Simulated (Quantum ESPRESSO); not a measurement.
# MnAu4: parallel moments in the primitive cell

Wanted: the size of the moments of MnAu4 in the parallel state.

Calculated with Quantum ESPRESSO 7.5; PBE; plane waves with GBRV 1.5 PBE potentials, no spin-orbit coupling.

### 1. The structure

Symmetry: I4/m, No. 87, tetragonal system. Conventional cell: a = 6.531 Å, b = 6.531 Å, c = 4.002 Å, α = 90.00°, β = 90.00°, γ = 90.00°. Mn has 12 Au at 2.86 to 2.93 Å nearest. Nearest to Au lie 9 Au at 2.85 to 2.98 Å and 3 Mn at 2.86 to 2.93 Å. Farther neighbours are not listed.

The cell comes from Materials Project 2023-11-01, a database of computed structures, and need not be the stable phase.

### 2. Run 1, typed as ferro +

The signs are those of the starting moments on the seeded atoms, the atoms that are given a moment.

The input, pw.in:

```
&CONTROL
  calculation = 'scf'
  prefix = 'pwscf'
  outdir = './tmp'
  pseudo_dir = './pseudo'
  disk_io = 'nowf'
/
&SYSTEM
  ibrav = 0
  nat = 5
  ntyp = 2
  ecutwfc = 40
  ecutrho = 280
  nbnd = 41
  occupations = 'smearing'
  smearing = 'fd'
  degauss = 0.00367493
  nspin = 2
  starting_magnetization(1) = 0.2333
  starting_magnetization(2) = 0
/
&ELECTRONS
  conv_thr = 1d-08
  electron_maxstep = 150
  mixing_beta = 0.3
/
ATOMIC_SPECIES
Mn     54.9380 mn_pbe_v1.5.uspp.F.UPF
Au    196.9666 au_pbe_v1.uspp.F.UPF
CELL_PARAMETERS bohr
  -6.1704785857    6.1704785857    3.7814528643
   6.1704785857   -6.1704785857    3.7814528643
   6.1704785857    6.1704785857   -3.7814528643
ATOMIC_POSITIONS crystal
Mn      0.0000000000    0.0000000000    0.0000000000
Au      0.6015449600    0.7953882600    0.3969332300
Au      0.7953882600    0.3984550400    0.1938433000
Au      0.2046117400    0.6015449600    0.8061567000
Au      0.3984550400    0.2046117400    0.6030667700
K_POINTS automatic
8 8 8 0 0 0
```

The run is started by

```sh
> OMP_NUM_THREADS=1 mpirun -n 4 pw.x -nk 4 -in pw.in > pw.out
```

Log:

```text
Program PWSCF v.7.5 starts

     Message from routine setup:
     using ibrav=0 with symmetry is DISCOURAGED, use correct ibrav instead

     K-points division:     npool     =       4
     Subspace diagonalization in iterative solution of the eigenvalue problem:

     G-vector sticks info
     --------------------
     sticks:   dense  smooth     PW     G-vecs:    dense   smooth      PW
     Sum        1479     841    289                45561    19659    4013

     Using Slab Decomposition

     bravais-lattice index     =            0
     lattice parameter (alat)  =       9.5105  a.u.
     unit-cell volume          =     575.9123 (a.u.)^3
     number of atoms/cell      =            5
     number of atomic types    =            2
     number of electrons       =        59.00
     number of Kohn-Sham states=           41
     kinetic-energy cutoff     =      40.0000  Ry
     charge density cutoff     =     280.0000  Ry
     scf convergence threshold =      1.0E-08
     mixing beta               =       0.3000
     number of iterations used =            8  plain     mixing
     Exchange-correlation= SLA  PW   PBE  PBE
                           (   1   4   3   4   0   0   0)

     celldm(1)=   9.510468  celldm(2)=   0.000000  celldm(3)=   0.000000
     celldm(4)=   0.000000  celldm(5)=   0.000000  celldm(6)=   0.000000

     crystal axes: (cart. coord. in units of alat)
               a(1) = (  -0.648809   0.648809   0.397610 )
               a(2) = (   0.648809  -0.648809   0.397610 )
               a(3) = (   0.648809   0.648809  -0.397610 )

     reciprocal axes: (cart. coord. in units 2 pi/alat)
               b(1) = ( -0.000000  0.770643  1.257515 )
               b(2) = (  0.770643 -0.000000  1.257515 )
               b(3) = (  0.770643  0.770643  0.000000 )

     PseudoPot. # 1 for Mn read from file:
     mn_pbe_v1.5.uspp.F.UPF
     Pseudo is Ultrasoft + core correction, Zval = 15.0
     Generated by new atomic code, or converted to UPF format
     Using radial grid of  859 points,  6 beta functions with:
                l(1) =   0
                l(2) =   0
                l(3) =   1
                l(4) =   1
                l(5) =   2
                l(6) =   2
     Q(r) pseudized with  8 coefficients,  rinner =    0.950   0.950   0.950
                                                       0.950   0.950

     PseudoPot. # 2 for Au read from file:
     au_pbe_v1.uspp.F.UPF
     Pseudo is Ultrasoft + core correction, Zval = 11.0
     Generated by new atomic code, or converted to UPF format
     Using radial grid of  985 points,  7 beta functions with:
                l(1) =   0
                l(2) =   0
                l(3) =   1
                l(4) =   1
                l(5) =   2
                l(6) =   2
                l(7) =   3
     Q(r) pseudized with  6 coefficients,  rinner =    1.900   1.900   1.900
                                                       1.900   1.900   1.900
                                                       1.900

     atomic species   valence    mass     pseudopotential
     Mn               15.00    54.93800     Mn( 1.00)
     Au               11.00   196.96660     Au( 1.00)

     Starting magnetic structure
     atomic species   magnetization
     Mn              0.233
     Au              0.000

      8 Sym. Ops., with inversion, found

   Cartesian axes

     site n.     atom                  positions (alat units)
         1        Mn     tau(   1) = (   0.0000000   0.0000000   0.0000000  )
         2        Au     tau(   2) = (   0.3833012   0.1317666   0.3976096  )
         3        Au     tau(   3) = (  -0.1317666   0.3833012   0.3976096  )
         4        Au     tau(   4) = (   0.7805758   0.2655079   0.0000000  )
         5        Au     tau(   5) = (   0.2655079   0.5170426   0.0000000  )

     number of k points=    78  Fermi-Dirac smearing, width (Ry)=  0.0037
                       cart. coord. in units 2pi/alat
        k(    1) = (   0.0000000   0.0000000   0.0000000), wk =   0.0019531
        k(    2) = (   0.0963303   0.0963303   0.0000000), wk =   0.0078125
        k(    3) = (   0.1926607   0.1926607   0.0000000), wk =   0.0078125
        k(    4) = (   0.2889910   0.2889910   0.0000000), wk =   0.0078125
        k(    5) = (  -0.3853213  -0.3853213   0.0000000), wk =   0.0039062
        [... 73 further k-points ...]

     Dense  grid:    45561 G-vectors     FFT dimensions: (  54,  54,  54)

     Smooth grid:    19659 G-vectors     FFT dimensions: (  40,  40,  40)

     Check: negative core charge=   -0.000009
     Generating pointlists ...
     new r_m :   0.2342 (alat units)  2.2274 (a.u.) for type    1
     new r_m :   0.2335 (alat units)  2.2206 (a.u.) for type    2

     Initial potential from superposition of free atoms

     starting charge      58.4994, renormalised to      59.0000
     Starting wfcs are   49 randomized atomic wfcs

     Self-consistent Calculation

     iteration #  1     ecut=    40.00 Ry     beta= 0.30
     Davidson diagonalization with overlap
     ethr =  1.00E-02,  avg # of iterations =  3.3

     total energy              =    -670.50743967 Ry
     estimated scf accuracy    <       2.06850704 Ry

     total magnetization       =     3.33 Bohr mag/cell
     absolute magnetization    =     3.49 Bohr mag/cell

     iteration #  2     ecut=    40.00 Ry     beta= 0.30
     Davidson diagonalization with overlap
     ethr =  3.51E-03,  avg # of iterations =  2.1

     total energy              =    -670.41678728 Ry
     estimated scf accuracy    <       8.15343193 Ry

     total magnetization       =     1.82 Bohr mag/cell
     absolute magnetization    =     1.85 Bohr mag/cell

     iteration #  3     ecut=    40.00 Ry     beta= 0.30
     Davidson diagonalization with overlap
     ethr =  3.51E-03,  avg # of iterations =  2.0

     total energy              =    -671.17558776 Ry
     estimated scf accuracy    <       0.04016771 Ry

     total magnetization       =     3.88 Bohr mag/cell
     absolute magnetization    =     4.11 Bohr mag/cell

     [... further iterations left out ...]

     iteration # 12     ecut=    40.00 Ry     beta= 0.30
     Davidson diagonalization with overlap
     ethr =  1.74E-09,  avg # of iterations =  2.5

     negative rho (up, down):  0.000E+00 2.686E-04

     total energy              =    -671.19412959 Ry
     estimated scf accuracy    <       0.00000004 Ry

     total magnetization       =     4.17 Bohr mag/cell
     absolute magnetization    =     4.53 Bohr mag/cell

     iteration # 13     ecut=    40.00 Ry     beta= 0.30
     Davidson diagonalization with overlap
     ethr =  6.09E-11,  avg # of iterations =  5.2

     negative rho (up, down):  0.000E+00 2.687E-04

     total energy              =    -671.19412959 Ry
     estimated scf accuracy    <       0.00000007 Ry

     total magnetization       =     4.17 Bohr mag/cell
     absolute magnetization    =     4.53 Bohr mag/cell

     iteration # 14     ecut=    40.00 Ry     beta= 0.30
     Davidson diagonalization with overlap
     ethr =  6.09E-11,  avg # of iterations =  2.0

     negative rho (up, down):  0.000E+00 2.686E-04

     total energy              =    -671.19412961 Ry
     estimated scf accuracy    <       0.00000001 Ry

     total magnetization       =     4.17 Bohr mag/cell
     absolute magnetization    =     4.53 Bohr mag/cell

     iteration # 15     ecut=    40.00 Ry     beta= 0.30
     Davidson diagonalization with overlap
     ethr =  1.93E-11,  avg # of iterations =  2.0

     negative rho (up, down):  0.000E+00 2.686E-04

     Magnetic moment per site  (integrated on atomic sphere of radius R)
     atom   1 (R=0.234)  charge= 13.6726  magn=  4.0368
     atom   2 (R=0.233)  charge=  9.2830  magn=  0.0266
     atom   3 (R=0.233)  charge=  9.2830  magn=  0.0266
     atom   4 (R=0.233)  charge=  9.2830  magn=  0.0266
     atom   5 (R=0.233)  charge=  9.2830  magn=  0.0266

     End of self-consistent calculation

     Number of k-points >= 100: set verbosity='high' to print the bands.

     the Fermi energy is    14.9922 ev

!    total energy              =    -671.19412961 Ry
     estimated scf accuracy    <          8.7E-10 Ry
     smearing contrib. (-TS)   =      -0.00096065 Ry
     internal energy E=F+TS    =    -671.19316896 Ry

     The total energy is F=E-TS. E is the sum of the following terms:
     one-electron contribution =     -79.63330275 Ry
     hartree contribution      =     100.46368273 Ry
     xc contribution           =    -275.66677176 Ry
     ewald contribution        =    -416.35677718 Ry

     total magnetization       =     4.17 Bohr mag/cell
     absolute magnetization    =     4.53 Bohr mag/cell

     convergence has been achieved in  15 iterations

=------------------------------------------------------------------------------=
   JOB DONE.
=------------------------------------------------------------------------------=
```

It took 2.3 min on 4 MPI ranks of Arm Neoverse V1, shared host; peak memory 0.92 GiB.

Spin moment in the atom's sphere by atom:

```tsv
atom	spin moment in the atom's sphere (μB)
Mn1	4.04
Au2	0.03
Au3	0.03
Au4	0.03
Au5	0.03
```

Numbers from this step:

```yaml
smearing_term_ts: 0.01307 eV
magnetization: 4.168 μB
absolute_magnetization: 4.525 μB
final_state: ferromagnetic
```

Spin density in the ab plane of the conventional cell at fractional z = 0.000, with atoms of Mn and Au within 0.2 Å of it.

Ten even steps from '_' (0.0 e/Å³) to '@' (5.7 e/Å³), each cell a mean:
```
%%--____________________________..**
..________________________________..
____________________________________
____________________________________
____________________________________
____________________________________
____________________________________
____________________________________
____________________________________
____________________________________
____________________________________
____________________________________
____________________________________
____________________________________
____________________________________
____________________________________
==..______________________________--
@@==____________________________..%%
```
Columns run along a (6.5 Å), rows up along b (6.5 Å), edges of the conventional cell, whose origin can differ from the input's. Atoms in or near the plane, at fractional coordinates: Mn at (0.00, 0.00), Au at (0.80, 0.40), Au at (0.40, 0.20), Au at (0.60, 0.80), Au at (0.20, 0.60).

Valence density in the ab plane of the conventional cell at fractional z = 0.000, with atoms of Mn and Au within 0.2 Å of it. It is the smooth field of the valence electrons, not physical close to the nuclei.

Values in e/Å³, 10 rows by 16 columns, each cell a mean:
```
10  3  0  0  0  0  0  0  1  1  1  0  0  0  1  8
 0  0  0  0  0  0  0  1  2  4  3  2  0  0  0  0
 0  0  1  1  1  0  0  1  2  3  3  2  0  0  0  0
 0  1  3  4  3  1  0  0  0  1  1  0  0  0  0  0
 0  1  2  3  2  1  0  0  0  0  0  1  1  1  1  0
 0  0  0  1  1  0  0  0  0  0  1  2  4  4  2  1
 0  0  0  0  0  1  1  1  0  0  1  2  3  3  2  0
 0  0  0  0  1  3  4  3  1  0  0  0  1  1  0  0
 1  0  0  0  1  2  3  2  1  0  0  0  0  0  0  1
13  5  0  0  0  0  1  0  0  0  0  0  0  0  2 12
```
Columns run along a (6.5 Å), rows up along b (6.5 Å), edges of the conventional cell, whose origin can differ from the input's. Atoms in or near the plane, at fractional coordinates: Mn at (0.00, 0.00), Au at (0.80, 0.40), Au at (0.40, 0.20), Au at (0.60, 0.80), Au at (0.20, 0.60).

### 3. Run 2 (no spin polarisation)

pw.in, as its differences from that of step 2:

```diff
@@ -13,3 +13,3 @@
   ecutrho = 280
-  nbnd = 41
+  nbnd = 39
   occupations = 'smearing'
@@ -17,5 +17,2 @@
   degauss = 0.00367493
-  nspin = 2
-  starting_magnetization(1) = 0.2333
-  starting_magnetization(2) = 0
 /
```

Log:

```text
[banner, memory and clock lines left out]
Program PWSCF v.7.5 starts

     Message from routine setup:
     using ibrav=0 with symmetry is DISCOURAGED, use correct ibrav instead

     bravais-lattice index     =            0
     lattice parameter (alat)  =       9.5105  a.u.
     unit-cell volume          =     575.9123 (a.u.)^3
     number of atoms/cell      =            5
     number of atomic types    =            2
     number of electrons       =        59.00
     number of Kohn-Sham states=           39
     kinetic-energy cutoff     =      40.0000  Ry
     charge density cutoff     =     280.0000  Ry
     scf convergence threshold =      1.0E-08
     mixing beta               =       0.3000
     number of iterations used =            8  plain     mixing
     Exchange-correlation= SLA  PW   PBE  PBE
                           (   1   4   3   4   0   0   0)

     celldm(1)=   9.510468  celldm(2)=   0.000000  celldm(3)=   0.000000
     celldm(4)=   0.000000  celldm(5)=   0.000000  celldm(6)=   0.000000

     crystal axes: (cart. coord. in units of alat)
               a(1) = (  -0.648809   0.648809   0.397610 )
               a(2) = (   0.648809  -0.648809   0.397610 )
               a(3) = (   0.648809   0.648809  -0.397610 )

     reciprocal axes: (cart. coord. in units 2 pi/alat)
               b(1) = ( -0.000000  0.770643  1.257515 )
               b(2) = (  0.770643 -0.000000  1.257515 )
               b(3) = (  0.770643  0.770643  0.000000 )

     PseudoPot. # 1 for Mn read from file:
     mn_pbe_v1.5.uspp.F.UPF
     Pseudo is Ultrasoft + core correction, Zval = 15.0

     PseudoPot. # 2 for Au read from file:
     au_pbe_v1.uspp.F.UPF
     Pseudo is Ultrasoft + core correction, Zval = 11.0

     atomic species   valence    mass     pseudopotential
     Mn               15.00    54.93800     Mn( 1.00)
     Au               11.00   196.96660     Au( 1.00)

      8 Sym. Ops., with inversion, found

   Cartesian axes

     site n.     atom                  positions (alat units)
         1        Mn     tau(   1) = (   0.0000000   0.0000000   0.0000000  )
         2        Au     tau(   2) = (   0.3833012   0.1317666   0.3976096  )
         3        Au     tau(   3) = (  -0.1317666   0.3833012   0.3976096  )
         4        Au     tau(   4) = (   0.7805758   0.2655079   0.0000000  )
         5        Au     tau(   5) = (   0.2655079   0.5170426   0.0000000  )

     number of k points=    78  Fermi-Dirac smearing, width (Ry)=  0.0037
                       cart. coord. in units 2pi/alat
        k(    1) = (   0.0000000   0.0000000   0.0000000), wk =   0.0039062
        k(    2) = (   0.0963303   0.0963303   0.0000000), wk =   0.0156250
        k(    3) = (   0.1926607   0.1926607   0.0000000), wk =   0.0156250
        k(    4) = (   0.2889910   0.2889910   0.0000000), wk =   0.0156250
        k(    5) = (  -0.3853213  -0.3853213   0.0000000), wk =   0.0078125
        [... 73 further k-points ...]

     Dense  grid:    45561 G-vectors     FFT dimensions: (  54,  54,  54)

     Smooth grid:    19659 G-vectors     FFT dimensions: (  40,  40,  40)

     Check: negative core charge=   -0.000009

     Initial potential from superposition of free atoms

     starting charge      58.4994, renormalised to      59.0000
     Starting wfcs are   49 randomized atomic wfcs

     Self-consistent Calculation

     iteration #  1     ecut=    40.00 Ry     beta= 0.30
     Davidson diagonalization with overlap
     ethr =  1.00E-02,  avg # of iterations =  2.9

     total energy              =    -668.62148162 Ry
     estimated scf accuracy    <       5.87523184 Ry

     iteration #  2     ecut=    40.00 Ry     beta= 0.30
     Davidson diagonalization with overlap
     ethr =  9.96E-03,  avg # of iterations =  2.1

     total energy              =    -670.56108544 Ry
     estimated scf accuracy    <      20.63204608 Ry

     [... further iterations left out ...]

     iteration # 14     ecut=    40.00 Ry     beta= 0.30
     Davidson diagonalization with overlap
     ethr =  7.99E-10,  avg # of iterations =  1.1

     total energy              =    -671.03228106 Ry
     estimated scf accuracy    <       0.00000029 Ry

     iteration # 15     ecut=    40.00 Ry     beta= 0.30
     Davidson diagonalization with overlap
     ethr =  5.00E-10,  avg # of iterations =  2.7

     End of self-consistent calculation

     [... lines left out ...]
     the Fermi energy is    14.8188 ev

!    total energy              =    -671.03228114 Ry
     estimated scf accuracy    <          8.2E-09 Ry
     smearing contrib. (-TS)   =      -0.00760718 Ry
     internal energy E=F+TS    =    -671.02467396 Ry

     The total energy is F=E-TS. E is the sum of the following terms:
     one-electron contribution =     -79.78329983 Ry
     hartree contribution      =     100.39914129 Ry
     xc contribution           =    -275.28373824 Ry
     ewald contribution        =    -416.35677718 Ry

     convergence has been achieved in  15 iterations
```

The job ended after 66 s (4 MPI ranks; peak memory 0.55 GiB; 4.4 min of CPU time).

This step gave:

```
smearing term TS : 0.1035 eV
final state      : non-magnetic (no spin polarisation)
```

### 4. Ranking

An order is kept where moments of 0.15 μB or more survive with the typed signs; meshes match where a doubled cell samples the same k points as the first cell.

Orders:

```tsv
start	final state	typed order kept	energy over the lowest (meV a seeded atom)	largest site moment (μB)	net moment (μB a cell of the first run)	mesh matched	CPU time (s)
ferro +	ferromagnetic	yes	0	4.037	4.168	yes	555.4
no spin polarisation	non-magnetic	-	2202	0	0	yes	263.4
```

### 5. Summary of results

```yaml
state_found: ferromagnetic (from ferro +)
largest_site_moment: 4.04 μB
state_without_moments: 2202 meV a seeded atom higher
```

**Reading.** No opposed start was run, so this says nothing of the order that the crystal takes.

[Logs and program files are shortened in this print: banners, set-up blocks, solver, clock and traceback lines can be left out without a mark of their own.]

[Logs are printed without paths, hosts, clocks, repeated set-up lines and the standing remarks that a program may print on its own settings, such as how far it seeks lower states.]

[Hosts, paths, dates, database ids (printed as entryN), source tags and the programs' standing remarks are cut or masked in the printed files.]

[Where a cell is said to come from a database of computed structures, the database is the Materials Project.]
